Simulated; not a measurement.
# Quasiparticle gap of InP (F-43m), part 2 of 2

Wanted: the fundamental gap of InP (F-43m) with a many-body correction, and what it costs.

PBE, then G0W0 on it, plane waves, PAW. Known limits of the many-body steps: not at the basis limit; mesh may overstate the screening; no spin-orbit coupling; coarse k mesh.

So far. Step 2 (The PBE band structure): The gap is direct, at Γ.

## (3) The quasiparticle correction

G0W0 replaces the xc potential by the self-energy, built once from these orbitals. Only a window of levels is corrected, while the sums run over the empty bands that the input names. This step takes PAW set soft_1 files.

This step: G0W0 on PBE, plane waves, PAW; PAW set soft_1.

File input.yaml:

```yaml
crystal:
  lattice:
    - [0.0, 2.93435, 2.93435]
    - [2.93435, 0.0, 2.93435]
    - [2.93435, 2.93435, 0.0]
  atoms:
    - { symbol: In, position: [0.0, 0.0, 0.0] }
    - { symbol: P, position: [0.25, 0.25, 0.25] }
kpoints:
  mp_grid: { grid: [4, 4, 4] }
hamiltonian:
  xc: pbe
  pseudopotentials: { kind: paw, paw: { folder: soft_1 } }
scf:
  occupations: { method: fixed }
gw:
  n_empty_bands: 324
  ecut_chi: 200.0
  qp_bands: [v2, c2]
  qp_kpoints: band_edges
  screening: { model: contour_deformation }
```

Run with:

```console
$ dft run input.yaml --threads 3 --pin off --max-ram 92160MiB --backend cuda --events-out ev --progress --plain --runs-dir out --devices 1 --max-vram 13GiB
```

Numbers of over 12 decimals in the logs are rounded to 6 here.

The program printed:

```text
GPUs: using 1 of 1 available (devices: 1).
[...]
GPU FFT provider: cuFFT
GPU libraries: cuBLAS 13.8.2, cuFFT 12.4.0, cuSOLVER 12.3.4
Crystal: 2 atoms, lattice volume = 50.532 Å³
Basis set: ecut = 420 eV, 965 PW (Γ)
Bands: 13, of which v1, the nominal top of the filled ones, is band 9 counted from 1 (8 counted from 0)
Symmetry: 24 space group operations
[...]
k-points: 8 of 64 (time reversal used)
[...]
GPU buffer pool allocated for 27000 grid points (all kernels)
[...]
SCF iter   1: F=—  HF=-6354.195331 eV  |F-HF|=—  |Δ(HF+E_count)|=         —  Δρ=3.59e-2  dr2=9.60e-1  ethr=3.10e-3  ⟨swp⟩=5.0  Hψ=565  notcnv=0  defer=11
[...]
SCF iter   7: F=-6353.944518 eV  HF=-6353.944518 eV  |F-HF|=1.76e-9  |Δ(HF+E_count)|=   8.17e-8  Δρ=2.67e-6  dr2=3.45e-9  ethr=5.56e-10  ⟨swp⟩=6.1  Hψ=511  notcnv=0
SCF 1 converged in 7 iterations: F = -6353.944518 eV  dr2 = 3.45e-9
[...]
NSCF: frozen V_eff on 8 k-points
the band table was solved once the SCF had ended and its energy, with any forces and stress, was formed, with the checks that follow a solve (682 applications of the Hamiltonian). They found nothing against the state; the energy, forces and stress were not computed again (output.eigenvalues in the input reference)
[...]
G₀W₀ screening: q 1/8
[... further progress lines ...]
[...]
SCF converged after 7 iterations
Free energy (F): -6353.944518 eV
[...]
Internal energy: -6353.944518 eV  (E = F + TS)
E sigma→0 (E₀):  -6353.944518 eV
Fermi energy:    7.024351 eV
[...]
--- Band table (eV; the first three rows and the last of 8) ---
  k-point 0: bands = [... 5 lower, -4.4707, 7.0244, 7.0244, 7.0244, 7.7032, 11.0824, 11.0824, 11.0824]
  k-point 1: bands = [... 5 lower, -3.7977, 3.5794, 6.4669, 6.4669, 8.7915, 11.7822, 11.7822, 12.3239]
  k-point 2: bands = [... 5 lower, -2.7550, 1.2952, 6.0530, 6.0530, 8.4970, 11.8028, 11.8028, 14.1069]
  k-point 7: bands = [... 5 lower, -2.0233, 1.4178, 4.0771, 4.1163, 11.2988, 11.3753, 12.5556, 13.2142]
--- G₀W₀: contour deformation, 8 samples at zero and on the imaginary axis and 2 off it, 64 q-points, 324 empty bands' worth ---
  eigenvalues of the whole cell's RPA ε∞ on this k-mesh (on a slab, of 1 + 4πα/V) = 47.1505, 47.1505, 47.1505; static W/v taken at q = 0 is 0.021209
  bands read: the sum over 333 bands ends inside a degenerate multiplet in 3 slots, whose members it reads at an even weight; the widest, k=0: bands 332 to 334 (counted from 1) at 2/3 each
  gw.qp_kpoints: band_edges: 6 of 8 stored k-points solved, in 1 pass; an edge of the gap read off the rows below is read off those points alone
    valence top: of the k-points left out ik 5 came nearest to being solved in a further pass, in band 9 (counted from 1, as in the quasiparticle table): it holds the edge there only if its correction is more favourable than any solved in that band by at least 1.026 eV; those differ by 0.073 eV
    conduction bottom: of the k-points left out ik 4 came nearest to being solved in a further pass, in band 10 (counted from 1, as in the quasiparticle table): it holds the edge there only if its correction is more favourable than any solved in that band by at least 1.713 eV; those differ by 0.160 eV
    ik  band        ε_KS         Σx   Σc(E_QP)       V_xc       Z   E_QP_lin       E_QP  E_QP is
     0     8      7.0244   -16.9005     1.2958   -15.0680  0.7325     6.4687     6.4876  root
     0     9      7.0244   -16.9005     1.2958   -15.0680  0.7325     6.4687     6.4876  root
     0    10      7.7032    -9.9811    -4.1670   -14.0723  0.7526     7.6276     7.6274  root
     0    11     11.0824    -7.0394    -4.5103   -11.5529  0.7449    11.0856    11.0856  root
     1     8      6.4669   -16.4446     1.4590   -14.4281  0.7305     5.8874     5.9094  root
     1     9      6.4669   -16.4446     1.4590   -14.4281  0.7305     5.8874     5.9094  root
     1    10      8.7915    -8.8168    -4.2411   -12.9997  0.7518     8.7335     8.7334  root
     1    11     11.7822    -7.0653    -4.7184   -11.7924  0.7390    11.7909    11.7909  root
     2     8      6.0530   -16.2776     1.6401   -14.0610  0.7273     5.4517     5.4765  root
     2     9      6.0530   -16.2776     1.6401   -14.0610  0.7273     5.4517     5.4765  root
     2    10      8.4970    -8.7752    -4.1718   -12.8728  0.7551     8.4230     8.4227  root
     2    11     11.8028    -6.6802    -4.6699   -11.3294  0.7360    11.7821    11.7820  root
     3     8      5.6150   -15.8674     1.7432   -13.5396  0.7239     5.0035     5.0305  root
     3     9      5.6150   -15.8674     1.7432   -13.5396  0.7239     5.0035     5.0305  root
     3    10      9.4874    -6.9167    -4.1539   -10.9609  0.7581     9.3782     9.3777  root
     3    11     10.1332    -8.4597    -4.4464   -12.8434  0.7402    10.0706    10.0704  root
     6     8      4.7062   -15.5777     2.1558   -12.8126  0.7120     4.0634     4.0969  root
     6     9      4.7062   -15.5777     2.1558   -12.8126  0.7120     4.0634     4.0969  root
     6    10      8.7683    -6.4347    -3.8665   -10.0832  0.7650     8.5520     8.5503  root
     6    11      9.2746    -7.7438    -4.1798   -11.8226  0.7544     9.1740     9.1736  root
     7     8      4.0771   -15.3071     2.3379   -12.3513  0.6997     3.4294     3.4592  root
     7     9      4.1163   -14.6256     2.2035   -11.8208  0.7027     3.4835     3.5149  root
     7    10     11.2988    -6.9539    -4.4031   -11.2150  0.7404    11.1575    11.1567  root
     7    11     11.3753    -9.0184    -5.0957   -14.1990  0.7164    11.4605    11.4602  root
```

The job ended after 15 s (1 × NVIDIA H100 80GB HBM3 (shared by 6 runs) with 3 threads of AMD EPYC 7R13 (Zen 3), shared host; peak memory 1.2 GiB; 18 s of CPU time).

Numbers from this step:

| Quantity | Value |
| --- | --- |
| bands summed | 333 |
| RPA ε∞ on this mesh (eigenvalues) | 47.15, 47.15, 47.15 |
| plane waves in the screening matrix | 331 |
| q-points in the mesh | 64 |
| G0W0 gap on the mesh | 1.140 eV |
| k of the valence top | 0, 0, 0 |
| k of the conduction bottom | 0, 0, 0 |
| starting gap on the mesh | 0.6788 eV |
| Z at the valence top | 0.7325 |
| Z at the conduction bottom | 0.7526 |
| least direct G0W0 gap on the computed points | 1.140 eV |

The gap on the mesh goes from 0.68 eV to 1.14 eV, a correction of +0.46 eV. Between the two edge states, bare exchange in place of the xc potential would open the gap by 5.92 eV, and correlation takes back 5.46 eV.

Limits: finite bands, cutoff and mesh; mesh may overstate the screening; no spin-orbit coupling; coarse k mesh. v1 is the top filled band, c1 the lowest empty one. Levels before and after the correction, in eV, zero at the valence-band top of each column:

```
           conduction bottom  valence top
Kohn-Sham               0.68         0.00
     G0W0               1.14         0.00
```

```
             level  occupation  energy (eV)
Kohn-Sham  Γ v2-v1           2        0.000
Kohn-Sham     Γ c1           0        0.679
Kohn-Sham     Γ c2           0        4.058
     G0W0  Γ v2-v1           2        0.000
     G0W0     Γ c1           0        1.140
     G0W0     Γ c2           0        4.598
```

Mean over the mesh in bins of 0.25 1/Å. The static inverse dielectric function, diagonal by length of q+G:

```
length of q+G (Å⁻¹)  static inverse dielectric function, diagonal
               0.49                                         0.194
               0.76                                         0.262
               0.92                                         0.320
               1.23                                         0.409
               1.53                                         0.504
               1.75                                         0.564
               1.99                                         0.627
               2.26                                         0.688
               2.49                                         0.728
               2.74                                         0.771
               3.01                                         0.809
               3.25                                         0.839
               3.51                                         0.869
               3.76                                         0.893
               3.99                                         0.912
               4.26                                         0.929
               4.51                                         0.941
               4.73                                         0.951
               5.00                                         0.960
               5.25                                         0.967
               5.50                                         0.972
               5.75                                         0.977
               6.00                                         0.981
               6.25                                         0.984
               6.52                                         0.987
               6.77                                         0.989
               7.01                                         0.991
               7.20                                         0.992
```

The parts of the quasiparticle energy at the two band edges (eV; QP = start + Σx + Σc − Vxc):

```
 run               edge  start      Σx     Σc     Vxc     Z    QP
G0W0        valence top   7.02  -16.90   1.30  -15.07  0.73  6.49
G0W0  conduction bottom   7.70   -9.98  -4.17  -14.07  0.75  7.63
```

## (4) What spin-orbit coupling does to the gap

The many-body steps leave out spin-orbit coupling, so its effect is taken from a two-component run, with twice the bands.

This step: DFT, PBE with spin-orbit coupling, plane waves, PAW; PAW set soft_1.

File input.yaml:

```yaml
crystal:
  lattice:
    - [0.0, 2.93435, 2.93435]
    - [2.93435, 0.0, 2.93435]
    - [2.93435, 2.93435, 0.0]
  atoms:
    - { symbol: In, position: [0.0, 0.0, 0.0] }
    - { symbol: P, position: [0.25, 0.25, 0.25] }
kpoints:
  mp_grid: { grid: [8, 8, 8] }
  band_path:
    path:
      - [0.0, 0.0, 0.0]
      - [-0.5, -0.5, 0.0]
      - [-0.375, -0.375, 0.25]
      - [-0.375, 0.0, 0.375]
      - [0.0, 0.0, 0.5]
      - [-0.5, -0.25, 0.25]
    npoints: 1
hamiltonian:
  xc: pbe
  pseudopotentials: { kind: paw_fr, paw: { folder: soft_1 } }
scf:
  occupations: { method: fermi_dirac, width: 0.02 }
  n_extra_bands: 8
magnetization:
  noncollinear: true
  spin_orbit: true
output:
  eigenvalues: true
```

The program printed:

```text
[...]
GPUs: using 1 of 1 available (devices: 1).
[...]
non-collinear run that drives no moment, with spin-orbit: no starting moment large enough to seed its density (crystal.atoms[].spin), no starting occupations that ask for one, no magnetisation constraint and no magnetic field, so the semilocal B_xc is pinned to zero
[...]
GPU FFT provider: cuFFT
GPU libraries: cuBLAS 13.8.2, cuFFT 12.4.0, cuSOLVER 12.3.4
Crystal: 2 atoms, lattice volume = 50.532 Å³
Basis set: ecut = 420 eV, 965 PW (Γ)
Bands: 26, of which v1, the nominal top of the filled ones, is band 18 counted from 1 (17 counted from 0)
Symmetry: 24 space group operations + 24 with time reversal
[...]
k-points: 29 of 512 (time reversal used)
Projection manifold: j_resolved (fully-relativistic pseudo-atomic orbitals)
[...]
GPU buffer pool allocated for 27000 grid points (all kernels)
[...]
SCF iter   1: F=—  HF=-6356.198132 eV  |F-HF|=—  |Δ(HF+E_count)|=         —  Δρ=3.45e-2  dr2=8.59e-1  dr2_m=0.00e0 (ungated)  ethr=3.10e-3  |M|=0.00e0 ∫|m|=0.00e0 μB  |m|>n=0.0e0 m-floor=0.0e0 τ_xc=0.0e0  β_m=0.30  ⟨swp⟩=9.0  Hψ=5023  notcnv=0
[...]
SCF iter   7: F=-6355.977053 eV  HF=-6355.977053 eV  |F-HF|=1.40e-8  |Δ(HF+E_count)|=   1.29e-7  Δρ=3.66e-6  dr2=5.33e-9  dr2_m=0.00e0 (ungated)  ethr=5.56e-10  |M|=0.00e0 ∫|m|=0.00e0 μB  |m|>n=0.0e0 m-floor=0.0e0 τ_xc=0.0e0  ⟨swp⟩=9.8  Hψ=3021  notcnv=0
SCF 1 converged in 7 iterations: F = -6355.977053 eV  dr2 = 5.33e-9
[...]
SCF converged after 7 iterations
Magnetization: |M| = 0.0000 μB,  M = (+0.0000, +0.0000, +0.0000) μB
Absolute magnetization: 0.0000 μB (∫|m|)
  site 0: m = (+0.0000, +0.0000, +0.0000) μB, |m| = 0.0000 μB  (R = 1.05 Å)
  site 1: m = (+0.0000, +0.0000, +0.0000) μB, |m| = 0.0000 μB  (R = 1.05 Å)
Free energy (F): -6355.977053 eV
[...]
Internal energy: -6355.977053 eV  (E = F + TS)
E sigma→0 (E₀):  -6355.977053 eV
Fermi energy:    7.348250 eV
[...]
--- Band table (eV; the first three rows and the last of 29) ---
  k-point 0: bands = [... 14 lower, 7.0091, 7.0091, 7.0091, 7.0091, 7.6734, 7.6734, 10.7576, 10.7576, ... 4 higher]
  k-point 1: bands = [... 14 lower, 6.7526, 6.7526, 6.8244, 6.8354, 8.6179, 8.6179, 11.0344, 11.0344, ... 4 higher]
  k-point 2: bands = [... 14 lower, 6.3734, 6.3734, 6.4629, 6.4768, 8.7631, 8.7631, 11.6190, 11.6190, ... 4 higher]
  k-point 28: bands = [... 14 lower, 3.9588, 4.0431, 4.0964, 4.1492, 11.2676, 11.2711, 11.3304, 11.3582, ... 4 higher]
```

It took 7.7 s on 1 × NVIDIA H100 80GB HBM3 (shared by 6 runs) with 3 threads; peak memory 0.89 GiB.

Numbers from this step:

```
gap                  : 0.6643 eV
valence top at       : Γ
conduction bottom at : Γ
least direct gap     : 0.6643 eV
```

The gap stands −0.03 eV against PBE.

With spin-orbit coupling the PBE gap goes from 0.692 eV to 0.664 eV, a change of −0.028 eV, read at the same corners and edge points and on the mesh. Added to the G0W0 gap, 1.140 eV, it gives 1.112 eV.

## (5) Outcome

```yaml
pbe_gap: 0.69 eV, direct
g0w0_gap_on_the_mesh: 1.14 eV, from k = Γ to k = Γ
with_the_spin_orbit_change: 1.11 eV
gw_settings: 4×4×4 mesh, 324 empty bands, screening to 200 eV, PAW set soft_1 files
known_limits: not at the basis limit; mesh may overstate the screening; coarse k mesh
```

What this shows: The correction moves the gap on the mesh from 0.68 eV to 1.14 eV (+0.46 eV): the valence edge shifts by −0.54 eV and the conduction edge by −0.08 eV on the run's own scale. Z is 0.73 and 0.75 at the edges, as usual for well-defined quasiparticles. The GW step took 15 s, about 2.3 times the 6.4 s of the PBE step. Bands and cutoff are finite, so the gap is not at the basis limit. The miss can reach some tenths of an eV and take either sign; the mesh is an error of its own. The 4×4×4 mesh is coarse for this cell (its supercell is 17 Å along the shortest edge). The RPA ε∞ on it, from the PBE start, is 47.15; such meshes misread the long-range screening, most where the gap is narrow. The RPA ε∞ on this mesh reaches over 25; with a narrow direct gap a coarse mesh can overstate it, and the correction is then too small.

[Paths, hosts, dates, memory and timing lines, banners, echoed tables and standing remarks are left out of the program output.]

[Logs are printed without paths, hosts, clocks, repeated set-up lines and the standing remarks that a program may print on its own settings, such as how far it seeks lower states.]

[Runs of the session that timed out or met a known fault of the program may be left out.]

[Cells called generated may have been cut or substituted from an entry of the Crystallography Open Database or the Materials Project.]

[Hosts, paths, dates, database ids (printed as entryN), source tags and the programs' standing remarks are cut or masked in the printed files.]
